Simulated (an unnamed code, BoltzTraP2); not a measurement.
# ZnCdS2: band edges, effective masses and transport, part 2 of 4

How do electrons and holes move in ZnCdS2? Find the band edges, their curvature and the transport coefficients against doping.

unnamed code; DFT LDA, scalar-relativistic, plane waves, PAW.

So far, gap on the ground-state mesh (eV): step 2 (a first look on a coarse mesh) 1.05; step 3 (relaxing cell and atoms, k-mesh 9×9×4, smearing width 0.02 eV) 1.30.

## 4. Relaxing the structure

This relaxation starts from the cell in which the run before ended, with a plane-wave basis chosen for that cell.

File input.yaml:

```yaml
crystal:
  lattice:
    - [3.8856697525, 0.0, 0.0]
    - [-1.9428348763, 3.3650887164, 0.0]
    - [0.0, 0.0, 6.458800889]
  atoms:
    - { symbol: Zn, position: [0.0, 0.0, 0.9991575297] }
    - { symbol: Cd, position: [0.3333333333, 0.6666666667, 0.5077092351] }
    - { symbol: S, position: [0.3333333333, 0.6666666667, 0.891733632] }
    - { symbol: S, position: [0.0, 0.0, 0.3533996031] }
kpoints:
  mp_grid: { grid: [9, 9, 4] }
hamiltonian:
  xc: lda
scf:
  occupations: { method: gaussian, width: 0.02 }
output:
  forces: true
  stress: true
  eigenvalues: true
  write_density: true
  write_potential: true
  elf: true
  volumetric_format: npy
relax:
  adjacent_minimum: "off"
  f_tol: 0.005
  max_steps: 80
  cell: { stress_tol: 0.05 }
```

Command:

```console
$ dft run input.yaml --threads 2 --pin off --max-ram 5120MiB --backend cpu --events-out ev --progress --plain --runs-dir out
```

Numbers of over 12 decimals in the logs are rounded to 6 here.

The log of the run:

```text
[...]
Crystal: 4 atoms, lattice volume = 84.453 Å³
Basis set: ecut = 420 eV, 1677 PW (Γ)
Bands: 27, of which v1, the nominal top of the filled ones, is band 22 counted from 1 (21 counted from 0)
Symmetry: 6 space group operations
[...]
k-points: 43 of 324 (time reversal used)
[...]
cell:  # Å, volume = 84.4528 Å³
    - [3.885670, 2.8867545050607428e-11, 0.0]
    - [-1.942835, 3.365089, 0.0]
    - [0.0, 0.0, 6.458800889]
  atoms:
    - { symbol: Zn, position: [0.0, -2.775557561562892e-17, 0.999158] }
    - { symbol: Cd, position: [0.333333, 0.666667, 0.507709] }
    - { symbol: S, position: [0.333333, 0.666667, 0.891734] }
    - { symbol: S, position: [0.0, -2.775557561562892e-17, 0.353400] }
[key lines of the parts left out:]
SCF converged after 6 iterations
Free energy (F): -13105.953896 eV
Fermi energy:    7.640804 eV
P = ⅓ Tr σ = -0.0235 GPa (-0.235 kbar)
```

Elapsed: 9.1 s, on 2 threads of Intel Xeon 6975P-C (Granite Rapids), shared host; peak memory 0.42 GiB; 17 s of CPU time.

Little changed from the start: no atom moved by 0.005 Å and no cell edge by 0.1 %.

## 5. Tighter thresholds

The runs that follow take small differences, which need a base closer to rest than an ordinary relaxation gives.

input.yaml, the sections that differ from step 4:

```yaml
scf:
  occupations: { method: fixed }
output:
  forces: true
  stress: true
  eigenvalues: true
relax:
  adjacent_minimum: "off"
  f_tol: 0.001
  max_steps: 60
  cell: { stress_tol: 0.01 }
# crystal, kpoints, hamiltonian: as in step 4
```

The log of the run:

```text
[...]
Crystal: 4 atoms, lattice volume = 84.453 Å³
Basis set: ecut = 420 eV, 1677 PW (Γ)
Bands: 27, of which v1, the nominal top of the filled ones, is band 22 counted from 1 (21 counted from 0)
Symmetry: 6 space group operations
[...]
k-points: 43 of 324 (time reversal used)
[...]
cell:  # Å, volume = 84.4287 Å³
    - [3.885699, 2.8867762543980667e-11, 0]
    - [-1.942850, 3.365114, 0]
    - [0, -1.2130568708283457e-19, 6.456860]
  atoms:
    - { symbol: Zn, position: [0, -2.776222776316869e-17, 0.999103] }
    - { symbol: Cd, position: [0.333333, 0.666667, 0.507696] }
    - { symbol: S, position: [0.333333, 0.666667, 0.891733] }
    - { symbol: S, position: [0, -2.774722294197762e-17, 0.353467] }
[key lines of the parts left out:]
SCF converged after 6 iterations
Free energy (F): -13105.953899 eV
Fermi energy:    6.996344 eV
P = ⅓ Tr σ = 0.0002 GPa (0.002 kbar)
```

Elapsed: 14 s, on 2 threads; peak memory 0.42 GiB; 28 s of CPU time.

Little changed from the start: no atom moved by 0.005 Å and no cell edge by 0.1 %.

This step gave:

```
pressure                            : 2.06e-4 GPa
gap on the ground-state mesh        : 1.298 eV
direct gap on the ground-state mesh : 1.298 eV
```

## 6. Bands over the whole zone

Transport needs the bands over the whole zone. They are solved at fixed density on 18×18×10 points, with empty bands.

File input.yaml:

```yaml
crystal:
  lattice:
    - [3.8856990277, 0.0, 0.0]
    - [-1.9428495139, 3.3651140694, 0.0]
    - [0.0, 0.0, 6.4568597464]
  atoms:
    - { symbol: Zn, position: [0.0, 0.0, 0.9991034596] }
    - { symbol: Cd, position: [0.3333333333, 0.6666666667, 0.507696394] }
    - { symbol: S, position: [0.3333333333, 0.6666666667, 0.8917326509] }
    - { symbol: S, position: [0.0, 0.0, 0.3534674954] }
kpoints:
  mp_grid: { grid: [9, 9, 4] }
  band_path:
    path:
      - [[0.0, 0.0, 0.0], [0.5, 0.0, 0.0], [0.33333333, 0.33333333, 0.0], [0.0, 0.0, 0.0], [0.0, 0.0, 0.5], [0.5, 0.0, 0.5], [0.33333333, 0.33333333, 0.5], [0.0, 0.0, 0.5]]
      - [[0.5, 0.0, 0.5], [0.5, 0.0, 0.0]]
      - [[0.33333333, 0.33333333, 0.5], [0.33333333, 0.33333333, 0.0]]
    npoints: 8
hamiltonian:
  xc: lda
scf:
  occupations: { method: gaussian, width: 0.01 }
  n_extra_bands: 10
output:
  eigenvalues: true
  boltztrap: { nscf_kmesh: [18, 18, 10] }
checkpoint:
  read: start.run
  write: ck
  compress: false
  write_wavefunctions: false
  write_every: 100000
```

The log of the run:

```text
[...]
Crystal: 4 atoms, lattice volume = 84.429 Å³
Basis set: ecut = 420 eV, 1677 PW (Γ)
Bands: 32, of which v1, the nominal top of the filled ones, is band 22 counted from 1 (21 counted from 0)
Symmetry: 6 space group operations
[...]
k-points: 43 of 324 (time reversal used)
[...]
SCF iter   3: F=-13105.953899 eV  HF=-13105.953899 eV  |F-HF|=6.00e-11  |Δ(HF+E_count)|=  1.04e-10  Δρ=3.69e-7  dr2=6.47e-11  ethr=1.00e-12  ⟨swp⟩=1.0  Hψ=3139  notcnv=0
SCF 1 converged in 3 iterations: F = -13105.953899 eV  dr2 = 6.47e-11
[...]
NSCF: frozen V_eff on 75 k-points
[...]
SCF converged after 3 iterations
Free energy (F): -13105.953899 eV
[...]
Internal energy: -13105.953899 eV  (E = F + TS)
E sigma→0 (E₀):  -13105.953899 eV
Fermi energy:    7.645361 eV
[...]
--- Band table (eV; the first three rows and the last of 43) ---
  k-point 0: bands = [... 18 lower, 5.8974, 6.7061, 6.9963, 6.9963, 8.2943, 9.8333, 13.0098, 13.0098, ... 6 higher]
  k-point 1: bands = [... 18 lower, 5.9948, 5.9948, 6.8761, 6.8761, 9.1852, 9.9738, 12.6686, 13.0785, ... 6 higher]
  k-point 2: bands = [... 18 lower, 6.1283, 6.1283, 6.7201, 6.7201, 9.6374, 10.3473, 12.2872, 13.1903, ... 6 higher]
  k-point 42: bands = [... 18 lower, 3.6072, 4.2297, 5.4171, 5.5492, 11.0395, 11.2124, 12.4423, 13.1374, ... 6 higher]
```

The job ended after 27 s (2 threads; peak memory 0.65 GiB; 52 s of CPU time).

The electronic bands at the labelled points (eV, zero at the Fermi level of the run; v1 is the highest filled band, c1 the lowest empty one):

```
    point     v4     v3     v2     v1    c1    c2    c3    c4
        Γ  -1.75  -0.94  -0.65  -0.65  0.65  2.19  5.36  5.36
  halfway  -2.84  -2.46  -1.41  -1.08  2.41  3.22  4.71  5.62
        M  -4.01  -3.05  -2.48  -1.50  2.64  3.21  4.07  5.97
  halfway  -4.07  -3.47  -2.62  -2.12  3.53  3.75  4.10  6.01
        K  -4.59  -3.13  -3.02  -2.68  3.20  4.63  4.80  6.30
  halfway  -3.36  -2.75  -1.57  -1.44  2.89  3.98  4.55  4.88
        Γ  -1.75  -0.94  -0.65  -0.65  0.65  2.19  5.36  5.36
  halfway  -1.65  -1.65  -0.77  -0.77  1.54  2.33  5.02  5.43
        A  -1.52  -1.52  -0.93  -0.93  1.99  2.70  4.64  5.54
  halfway  -2.67  -2.25  -2.14  -1.48  2.80  3.40  4.35  5.19
        L  -2.66  -2.52  -2.35  -1.99  2.27  2.64  3.96  4.86
  halfway  -3.44  -2.84  -2.32  -2.12  2.95  3.17  4.53  5.27
        H  -4.04  -3.42  -2.23  -2.10  3.39  3.57  4.80  5.49
  halfway  -2.68  -2.53  -2.24  -1.92  3.13  3.85  4.38  5.24
        A  -1.52  -1.52  -0.93  -0.93  1.99  2.70  4.64  5.54
jump to L  -2.66  -2.52  -2.35  -1.99  2.27  2.64  3.96  4.86
  halfway  -3.41  -2.89  -2.21  -1.71  2.29  2.95  4.42  5.19
        M  -4.01  -3.05  -2.48  -1.50  2.64  3.21  4.07  5.97
jump to H  -4.04  -3.42  -2.23  -2.10  3.39  3.57  4.80  5.49
  halfway  -4.38  -2.98  -2.62  -2.60  3.77  4.02  4.21  5.79
        K  -4.59  -3.13  -3.02  -2.68  3.20  4.63  4.80  6.30
```

The path shows a direct gap of 1.30 eV (valence top at Γ, conduction bottom at Γ).

## 7. Effective masses

The curvature is taken from levels at small steps around each extremum, in 13 directions and at two step lengths.

input.yaml, the sections that differ from step 6:

```yaml
kpoints:
  mp_grid: { grid: [9, 9, 4] }
output:
  eigenvalues: true
  eigenstates:
    kpoints:
      - [0.0, 0.0, 0.0]
      - [0.004947426, -0.002473713, 0.0]
      - [0.0, 0.004284596, 0.0]
      - [0.0, 0.0, 0.008221129]
      - [0.003498358, 0.001280488, 0.0]
      - [0.003498358, -0.004778846, 0.0]
      - [0.003498358, -0.001749179, 0.005813216]
      - [0.003498358, -0.001749179, -0.005813216]
      [... 98 more points cut here ...]
# crystal, hamiltonian, scf, checkpoint: as in step 6
```

The log of the run:

```text
[...]
Crystal: 4 atoms, lattice volume = 84.429 Å³
Basis set: ecut = 420 eV, 1677 PW (Γ)
Bands: 32, of which v1, the nominal top of the filled ones, is band 22 counted from 1 (21 counted from 0)
Symmetry: 6 space group operations
[...]
k-points: 43 of 324 (time reversal used)
[...]
SCF iter   3: F=-13105.953899 eV  HF=-13105.953899 eV  |F-HF|=6.00e-11  |Δ(HF+E_count)|=  1.04e-10  Δρ=3.69e-7  dr2=6.47e-11  ethr=1.00e-12  ⟨swp⟩=1.0  Hψ=3139  notcnv=0
SCF 1 converged in 3 iterations: F = -13105.953899 eV  dr2 = 6.47e-11
[...]
SCF converged after 3 iterations
Free energy (F): -13105.953899 eV
[...]
Internal energy: -13105.953899 eV  (E = F + TS)
E sigma→0 (E₀):  -13105.953899 eV
Fermi energy:    7.645361 eV
[...]
--- Band table (eV; the first three rows and the last of 43) ---
  k-point 0: bands = [... 18 lower, 5.8974, 6.7061, 6.9963, 6.9963, 8.2943, 9.8333, 13.0098, 13.0098, ... 6 higher]
  k-point 1: bands = [... 18 lower, 5.9948, 5.9948, 6.8761, 6.8761, 9.1852, 9.9738, 12.6686, 13.0785, ... 6 higher]
  k-point 2: bands = [... 18 lower, 6.1283, 6.1283, 6.7201, 6.7201, 9.6374, 10.3473, 12.2872, 13.1903, ... 6 higher]
  k-point 42: bands = [... 18 lower, 3.6072, 4.2297, 5.4171, 5.5492, 11.0395, 11.2124, 12.4423, 13.1374, ... 6 higher]
```

The job ended after 11 s (2 threads; peak memory 0.43 GiB).

Numbers from this step:

| Quantity | Value |
| --- | --- |
| gap | 1.298 eV |
| least direct gap at the extrema | 1.298 eV |

Principal masses from central differences at 0.008 and 0.03 1/Å; none where several bands meet, where no mass tensor could be fitted or where the gap at the point is too small for a parabola. Band extrema:

```
      band  point  k1  k2  k3  valleys in the zone  degeneracy  E - E_VBM (eV)  direct gap there (eV)  m1 (m_e)  m2 (m_e)  m3 (m_e)  DOS mass of one valley (m_e)  conductivity mass (m_e)  non-parabolicity (1/eV)
conduction      Γ   0   0   0                    1           1           1.298                  1.298     0.133     0.143     0.143                         0.139                    0.139                        -
   valence      Γ   0   0   0                    1           2               0                  1.298         -         -         -                             -                        -                        -
```

Cartesian directions of the cell. Directional masses, by row:

```
      band  point  branch from the edge  offset from the edge (eV)  m along 100 (m_e)  m along 010 (m_e)  m along 001 (m_e)  m along 110 (m_e)  m along 101 (m_e)  m along 011 (m_e)  m along 111 (m_e)
conduction      Γ                     1                          0              0.143              0.143              0.133              0.143              0.138              0.138              0.139
   valence      Γ                     1                          0               1.63               1.63               1.66               1.63               1.64               1.59               1.68
   valence      Γ                     2                          0              0.145              0.145               1.66              0.145              0.267              0.269              0.208
```

Band alignment, in eV, zero at the valence-band maximum:

```
              energy (eV)
conduction Γ         1.30
   valence Γ         0.00
   valence Γ         0.00
```

The refined gap is 1.298 eV, within a few meV of the value on the ground-state mesh.

[end of part 2 of 4]

[Launcher and loader lines and one remark on files are left out of these logs.]

[Logs are printed without paths, hosts, clocks, repeated set-up lines and the standing remarks that a program may print on its own settings, such as how far it seeks lower states.]

[Hosts, paths, dates, database ids (printed as entryN), source tags and the programs' standing remarks are cut or masked in the printed files.]
